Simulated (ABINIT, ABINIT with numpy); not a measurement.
# Zero-point renormalisation of the gap of SiC (Moissanite 3C) by perturbation theory, part 2 of 2

How far do phonons shift the band edges of SiC (Moissanite 3C), and how fast does the sum over wavevectors converge?

ABINIT 10.8.3; DFT LDA, scalar-relativistic, plane waves, PseudoDojo norm-conserving pseudopotentials.

So far. Step 6 (Self-energy, k-mesh 8×8×8, fine mesh 8×8×8): On the mass shell the zero-point shift moves by +83 meV from the mesh before. Step 7 (The electron–phonon self-energy, k-mesh 16×16×16, fine …): On the mass shell the zero-point shift moves by +21 meV from the mesh before.

## 8. Bands for the sum, k-mesh 24×24×24

The geometry of step 4 again, with the k-mesh changed.

Contents of nscf24_14.abi:

```
# bands on the mesh of the sum
iscf -2
getden_filepath "gso_DEN"
tolwfr 1.0d-16
nbdbuf 4
prtwf 1

# basis, mesh and filling
ecut 41.0
ngkpt 24 24 24
nshiftk 1
shiftk 0.0 0.0 0.0
istwfk *1
occopt 1
nband 18
nstep 100
diemac 9.0
prtebands 0
prtgsr 0

# cell and atoms
acell 3*1.0 Angstrom
rprim 
    -2.179 0.0 2.179
    0.0 2.179 2.179
    -2.179 2.179 0.0
ntypat 2
znucl 14 6
natom 2
typat 1 2
xred 
    0.0 0.0 0.0
    0.25 0.25 0.25
pp_dirpath "./pseudo"
pseudos "Si.upf, C.upf"
```

The mesh is denser.

Launch:

```console
OMP_NUM_THREADS=1 mpirun -n 4 abinit nscf24_14.abi > nscf24_14.log
```

Numbers of over 12 decimals in the logs are rounded to 6 here.

What it wrote:

```text
- input  file    -> nscf24_14.abi
- output file    -> nscf24_14.abo
- root for input  files -> nscf24_14i
- root for output files -> nscf24_14o

 Symmetries : space group F-4 3 m (#216); Bravais cF (face-center cubic)
================================================================================
 Values of the parameters that define the memory need of the present run
     intxc =       0    ionmov =       0      iscf =      -2    lmnmax =       6
     lnmax =       6     mgfft =      36  mpssoang =       3    mqgrid =    3001
[...]
[...]
                       outvars : Printing only first  50 k-points.
           xangst      0.0000000000E+00  0.0000000000E+00  0.0000000000E+00
[...]
xcart      0.0000000000E+00  0.0000000000E+00  0.0000000000E+00
                      -2.0588566142E+00  2.0588566142E+00  2.0588566142E+00
             xred      0.0000000000E+00  0.0000000000E+00  0.0000000000E+00
                       2.5000000000E-01  2.5000000000E-01  2.5000000000E-01
            znucl       14.00000    6.00000

================================================================================
```

The job ended after 75 s (4 MPI ranks of Arm Neoverse V1, shared host; peak memory 0.12 GiB).

## 9. The electron–phonon self-energy, k-mesh 24×24×24, fine mesh 24×24×24

A denser mesh for the sum, with the potentials interpolated from the coarse one.

Contents of eph_q24.abi:

```
# electron-phonon self-energy
optdriver 7
eph_task 4
getddb_filepath "merged_DDB"
getdvdb_filepath "merged_DVDB"
getwfk_filepath "nscf24_14o_WFK"
getpot_filepath "gso_POT"
ddb_ngqpt 4 4 4
eph_ngqpt_fine 24 24 24
eph_stern 1
eph_intmeth 1
zcut 0.01 eV
tmesh 0.0 100.0 9
gw_qprange 0
symsigma 1
eph_frohl_ntheta 12
nfreqsp 241
freqspmax 2.4 eV
prtphdos 0
mixprec 1
boxcutmin 1.1
tolwfr 1.0d-14

# basis, mesh and filling
ecut 41.0
ngkpt 24 24 24
nshiftk 1
shiftk 0.0 0.0 0.0
istwfk *1
occopt 1
nband 14
nstep 100
diemac 9.0
prtebands 0
prtgsr 0

# cell and atoms
acell 3*1.0 Angstrom
rprim 
    -2.179 0.0 2.179
    0.0 2.179 2.179
    -2.179 2.179 0.0
ntypat 2
znucl 14 6
natom 2
typat 1 2
xred 
    0.0 0.0 0.0
    0.25 0.25 0.25
pp_dirpath "./pseudo"
pseudos "Si.upf, C.upf"
```

Launch:

```console
OMP_NUM_THREADS=1 mpirun -n 4 abinit eph_q24.abi > eph_q24.log
```

What it wrote:

```text
- input  file    -> eph_q24.abi
- output file    -> eph_q24.abo
- root for input  files -> eph_q24i
- root for output files -> eph_q24o

 Symmetries : space group F-4 3 m (#216); Bravais cF (face-center cubic)
================================================================================
 Values of the parameters that define the memory need of the present run
     intxc =       0    ionmov =       0      iscf =       7    lmnmax =       6
     lnmax =       6     mgfft =      20  mpssoang =       3    mqgrid =    3001
[...]
tolwfr      1.00000000E-14
            tmesh      0.00000000E+00  1.00000000E+02  9.00000000E+00
            typat      1  2
           xangst      0.0000000000E+00  0.0000000000E+00  0.0000000000E+00
[...]
xcart      0.0000000000E+00  0.0000000000E+00  0.0000000000E+00
                      -2.0588566142E+00  2.0588566142E+00  2.0588566142E+00
             xred      0.0000000000E+00  0.0000000000E+00  0.0000000000E+00
                       2.5000000000E-01  2.5000000000E-01  2.5000000000E-01
             zcut      3.67493222E-04 Hartree
            znucl       14.00000    6.00000

================================================================================
```

Run time: 82 s. Hardware: 4 MPI ranks; peak memory 0.17 GiB; 5.5 min of CPU time.

Bands 1 to 4 are filled; E_QP and Z are left blank where the level sits near a pole and the linearised equation fails. Self energy, by row:

| T (K) | k1 | k2 | k3 | band | E_KS (eV) | E_QP (eV) | E_QP - E_KS (eV) | Re Sigma(E_KS) (eV) | Im Sigma(E_KS) (eV) | Z | Fan-Migdal (eV) | Debye-Waller (eV) |
| --- | --- | --- | --- | --- | --- | --- | --- | --- | --- | --- | --- | --- |
| 0 | 0 | 0 | 0 | 2 | 7.106 | 7.196 | 0.09 | 0.112 | -0.003 | 0.801 | -1.399 | 1.511 |
| 0 | 0 | 0 | 0 | 3 | 7.106 | 7.196 | 0.09 | 0.112 | -0.003 | 0.801 | -1.399 | 1.511 |
| 0 | 0 | 0 | 0 | 4 | 7.106 | 7.196 | 0.09 | 0.112 | -0.003 | 0.801 | -1.399 | 1.511 |
| 0 | 0 | 0 | 0 | 5 | 13.39 | 13.32 | -0.075 | -0.142 | -0.046 | 0.526 | -0.406 | 0.264 |
| 300 | 0 | 0 | 0 | 2 | 7.106 | 7.207 | 0.101 | 0.13 | -0.006 | 0.779 | -1.914 | 2.044 |
| 300 | 0 | 0 | 0 | 3 | 7.106 | 7.207 | 0.101 | 0.13 | -0.006 | 0.779 | -1.914 | 2.044 |
| 300 | 0 | 0 | 0 | 4 | 7.106 | 7.207 | 0.101 | 0.13 | -0.006 | 0.779 | -1.914 | 2.044 |
| 300 | 0 | 0 | 0 | 5 | 13.39 | 13.31 | -0.086 | -0.167 | -0.064 | 0.519 | -0.525 | 0.359 |
| 600 | 0 | 0 | 0 | 2 | 7.106 | 7.226 | 0.12 | 0.178 | -0.017 | 0.672 | -3.006 | 3.184 |
| 600 | 0 | 0 | 0 | 3 | 7.106 | 7.226 | 0.12 | 0.178 | -0.017 | 0.672 | -3.006 | 3.184 |
| 600 | 0 | 0 | 0 | 4 | 7.106 | 7.226 | 0.12 | 0.178 | -0.017 | 0.672 | -3.006 | 3.184 |
| 600 | 0 | 0 | 0 | 5 | 13.39 | 13.27 | -0.128 | -0.231 | -0.112 | 0.554 | -0.792 | 0.561 |
| 0 | 0.5 | 0.5 | 0 | 3 | 3.908 | - | - | 0.038 | -0.07 | - | -0.885 | 0.923 |
| 0 | 0.5 | 0.5 | 0 | 4 | 3.908 | - | - | 0.038 | -0.07 | - | -0.885 | 0.923 |
| 0 | 0.5 | 0.5 | 0 | 5 | 8.434 | 8.378 | -0.056 | -0.061 | -0.001 | 0.926 | -0.135 | 0.074 |
| 300 | 0.5 | 0.5 | 0 | 3 | 3.908 | - | - | 0.041 | -0.085 | - | -1.211 | 1.252 |
| 300 | 0.5 | 0.5 | 0 | 4 | 3.908 | - | - | 0.041 | -0.085 | - | -1.211 | 1.252 |
| 300 | 0.5 | 0.5 | 0 | 5 | 8.434 | 8.371 | -0.062 | -0.069 | -0.001 | 0.905 | -0.18 | 0.111 |
| 600 | 0.5 | 0.5 | 0 | 3 | 3.908 | - | - | 0.045 | -0.126 | - | -1.91 | 1.954 |
| 600 | 0.5 | 0.5 | 0 | 4 | 3.908 | - | - | 0.045 | -0.126 | - | -1.91 | 1.954 |
| 600 | 0.5 | 0.5 | 0 | 5 | 8.434 | 8.357 | -0.076 | -0.099 | -0.006 | 0.774 | -0.283 | 0.185 |

Non-adiabatic Allen-Heine-Cardona theory, fixed cell. Shift of the fundamental gap, on the mass shell against temperature:

| temperature (K) | shift of the fundamental gap, on the mass shell (meV) |
| --- | --- |
| 0 | -173 |
| 100 | -175 |
| 200 | -182 |
| 300 | -199 |
| 400 | -221 |
| 500 | -247 |
| 600 | -277 |
| 700 | -308 |
| 800 | -341 |

On the mass shell the zero-point shift moves by +3 meV from the mesh before.

## 10. Self-energy on 24×24×24, no Fröhlich term, k-mesh 24×24×24, fine mesh 24×24×24

eph_q24-nofrohl.abi, as its differences from eph_q24.abi of step 9:

```diff
@@ -15,3 +15,3 @@
 symsigma 1
-eph_frohl_ntheta 12
+eph_frohl_ntheta 0
 nfreqsp 241
```

Launch:

```console
OMP_NUM_THREADS=1 mpirun -n 4 abinit eph_q24-nofrohl.abi > eph_q24-nofrohl.log
```

What it wrote:

```text
- input  file    -> eph_q24-nofrohl.abi
- output file    -> eph_q24-nofrohl.abo
- root for input  files -> eph_q24-nofrohli
- root for output files -> eph_q24-nofrohlo

 Symmetries : space group F-4 3 m (#216); Bravais cF (face-center cubic)
================================================================================
 Values of the parameters that define the memory need of the present run
     intxc =       0    ionmov =       0      iscf =       7    lmnmax =       6
     lnmax =       6     mgfft =      20  mpssoang =       3    mqgrid =    3001
[...]
tolwfr      1.00000000E-14
            tmesh      0.00000000E+00  1.00000000E+02  9.00000000E+00
            typat      1  2
           xangst      0.0000000000E+00  0.0000000000E+00  0.0000000000E+00
[...]
xcart      0.0000000000E+00  0.0000000000E+00  0.0000000000E+00
                      -2.0588566142E+00  2.0588566142E+00  2.0588566142E+00
             xred      0.0000000000E+00  0.0000000000E+00  0.0000000000E+00
                       2.5000000000E-01  2.5000000000E-01  2.5000000000E-01
             zcut      3.67493222E-04 Hartree
            znucl       14.00000    6.00000

================================================================================
```

Run time: 82 s. Hardware: 4 MPI ranks; peak memory 0.17 GiB.

This step gave:

```yaml
zero_point_shift_linearised: -125 meV
zero_point_shift_on_the_mass_shell: -148 meV
valence_shift: 100 meV, on the mass shell, 0 K
conduction_shift: -48 meV, on the mass shell, 0 K
gap_shift_at_300_k: -173 meV
```

Bands 1 to 4 are filled; E_QP and Z are left blank where the level sits near a pole and the linearised equation fails. Self energy, by row:

| T (K) | k1 | k2 | k3 | band | E_KS (eV) | E_QP (eV) | E_QP - E_KS (eV) | Re Sigma(E_KS) (eV) | Im Sigma(E_KS) (eV) | Z | Fan-Migdal (eV) | Debye-Waller (eV) |
| --- | --- | --- | --- | --- | --- | --- | --- | --- | --- | --- | --- | --- |
| 0 | 0 | 0 | 0 | 2 | 7.106 | 7.186 | 0.08 | 0.1 | -0.003 | 0.801 | -1.412 | 1.511 |
| 0 | 0 | 0 | 0 | 3 | 7.106 | 7.186 | 0.08 | 0.1 | -0.003 | 0.801 | -1.412 | 1.511 |
| 0 | 0 | 0 | 0 | 4 | 7.106 | 7.186 | 0.08 | 0.1 | -0.003 | 0.801 | -1.412 | 1.511 |
| 0 | 0 | 0 | 0 | 5 | 13.39 | 13.32 | -0.068 | -0.13 | -0.046 | 0.526 | -0.394 | 0.264 |
| 300 | 0 | 0 | 0 | 2 | 7.106 | 7.197 | 0.091 | 0.117 | -0.006 | 0.779 | -1.926 | 2.044 |
| 300 | 0 | 0 | 0 | 3 | 7.106 | 7.197 | 0.091 | 0.117 | -0.006 | 0.779 | -1.926 | 2.044 |
| 300 | 0 | 0 | 0 | 4 | 7.106 | 7.197 | 0.091 | 0.117 | -0.006 | 0.779 | -1.926 | 2.044 |
| 300 | 0 | 0 | 0 | 5 | 13.39 | 13.31 | -0.08 | -0.154 | -0.064 | 0.519 | -0.513 | 0.359 |
| 600 | 0 | 0 | 0 | 2 | 7.106 | 7.217 | 0.111 | 0.166 | -0.017 | 0.672 | -3.018 | 3.184 |
| 600 | 0 | 0 | 0 | 3 | 7.106 | 7.217 | 0.111 | 0.166 | -0.017 | 0.672 | -3.018 | 3.184 |
| 600 | 0 | 0 | 0 | 4 | 7.106 | 7.217 | 0.111 | 0.166 | -0.017 | 0.672 | -3.018 | 3.184 |
| 600 | 0 | 0 | 0 | 5 | 13.39 | 13.27 | -0.121 | -0.219 | -0.112 | 0.554 | -0.779 | 0.561 |
| 0 | 0.5 | 0.5 | 0 | 3 | 3.908 | - | - | 0.026 | -0.07 | - | -0.897 | 0.923 |
| 0 | 0.5 | 0.5 | 0 | 4 | 3.908 | - | - | 0.026 | -0.07 | - | -0.897 | 0.923 |
| 0 | 0.5 | 0.5 | 0 | 5 | 8.434 | 8.389 | -0.045 | -0.048 | -0.001 | 0.926 | -0.122 | 0.074 |
| 300 | 0.5 | 0.5 | 0 | 3 | 3.908 | - | - | 0.028 | -0.085 | - | -1.223 | 1.252 |
| 300 | 0.5 | 0.5 | 0 | 4 | 3.908 | - | - | 0.028 | -0.085 | - | -1.223 | 1.252 |
| 300 | 0.5 | 0.5 | 0 | 5 | 8.434 | 8.383 | -0.051 | -0.056 | -0.001 | 0.905 | -0.167 | 0.111 |
| 600 | 0.5 | 0.5 | 0 | 3 | 3.908 | - | - | 0.032 | -0.126 | - | -1.922 | 1.954 |
| 600 | 0.5 | 0.5 | 0 | 4 | 3.908 | - | - | 0.032 | -0.126 | - | -1.922 | 1.954 |
| 600 | 0.5 | 0.5 | 0 | 5 | 8.434 | 8.367 | -0.067 | -0.086 | -0.006 | 0.774 | -0.271 | 0.185 |

Non-adiabatic Allen-Heine-Cardona theory, fixed cell. Shift of the fundamental gap, on the mass shell against temperature:

| temperature (K) | shift of the fundamental gap, on the mass shell (meV) |
| --- | --- |
| 0 | -148 |
| 100 | -149 |
| 200 | -158 |
| 300 | -173 |
| 400 | -196 |
| 500 | -223 |
| 600 | -252 |
| 700 | -283 |
| 800 | -316 |

This run: without the analytic Froehlich term at the zone centre.

The two runs compared:

| quantity | this run | reference run on the same mesh | difference |
| --- | --- | --- | --- |
| zero-point shift on the mass shell (meV) | -148 | -173 | 25 |
| valence shift (meV, on the mass shell, 0 K) | 100 | 112 | -12 |
| conduction shift (meV, on the mass shell, 0 K) | -48 | -61 | 13 |
| gap shift at 300 K (meV) | -173 | -199 | 26 |

The two runs differ clearly in the conduction shift: -48 meV, on the mass shell, 0 K against -61 meV, on the mass shell, 0 K.

## 11. Convergence with the mesh

This step: DFT LDA, scalar-relativistic, plane waves, PseudoDojo norm-conserving pseudopotentials (ABINIT with numpy post-processing).

Hardware: a CPU of Arm Neoverse V1, shared host.

Fundamental gap on each mesh; potentials interpolated from the coarse mesh. Series, by row:

| mesh of the sum | Kohn-Sham gap (eV) | zero-point shift, linearised quasiparticle equation (meV) | zero-point shift on the mass shell (meV) | the same without the Froehlich term at the zone centre (meV) | shift at 300 K on the mass shell (meV) | CPU time with the phonons (s) |
| --- | --- | --- | --- | --- | --- | --- |
| 4x4x4 | 1.328 | -205 | -280 | -148 | -297 | 3439 |
| 8x8x8 | 1.328 | -174 | -197 | -125 | -220 | 3472 |
| 16x16x16 | 1.328 | -152 | -176 | -139 | -200 | 3642 |
| 24x24x24 | 1.328 | -146 | -173 | -148 | -199 | 4038 |

## 12. What came out

```json
{
  "Kohn–Sham gap": "1.33 eV",
  "zero-point shift of the gap, 4×4×4 wavevectors": "-280 meV on the mass shell, -205 meV linearised",
  "zero-point shift of the gap, 8×8×8 wavevectors": "-197 meV on the mass shell, -174 meV linearised",
  "zero-point shift of the gap, 16×16×16 wavevectors": "-176 meV on the mass shell, -152 meV linearised",
  "zero-point shift of the gap, 24×24×24 wavevectors": "-173 meV on the mass shell, -146 meV linearised",
  "shift at 300 K, densest mesh": "-199 meV"
}
```

Zero-point motion shifts the gap of SiC (Moissanite 3C) by -173 meV on the densest mesh, 13 % of the Kohn–Sham gap, and heating to 300 K adds -26 meV. The cell is of space group F-43m, at a pressure of -5 GPa at this level. On the densest mesh the valence top moves by +112 meV and the conduction bottom by -61 meV at 0 K. The last refinement of the mesh changed the shift by +3 meV, which is small against the shift. The Fröhlich pole makes the plain sum converge as a + b/N at large N. The last two meshes, N = 16 and 24, extrapolate to a = -166 meV, against -173 meV with the analytic term on the densest mesh; coarser meshes do not yet follow the law. Without the analytic Fröhlich term at the zone centre the densest mesh gives -148 meV against -173 meV with it. The difference is the size of the analytic term on this mesh. Thermal expansion and anharmonic terms are left out, and cutoffs and meshes are modest. On the mass shell means the self-energy taken at the Kohn–Sham level; linearised means that value times the weight Z.

[Launcher and loader lines and one remark on files are left out of these logs.]

[Logs are printed without paths, hosts, clocks, repeated set-up lines and the standing remarks that a program may print on its own settings, such as how far it seeks lower states.]

[Hosts, paths, dates, database ids (printed as entryN), source tags and the programs' standing remarks are cut or masked in the printed files.]
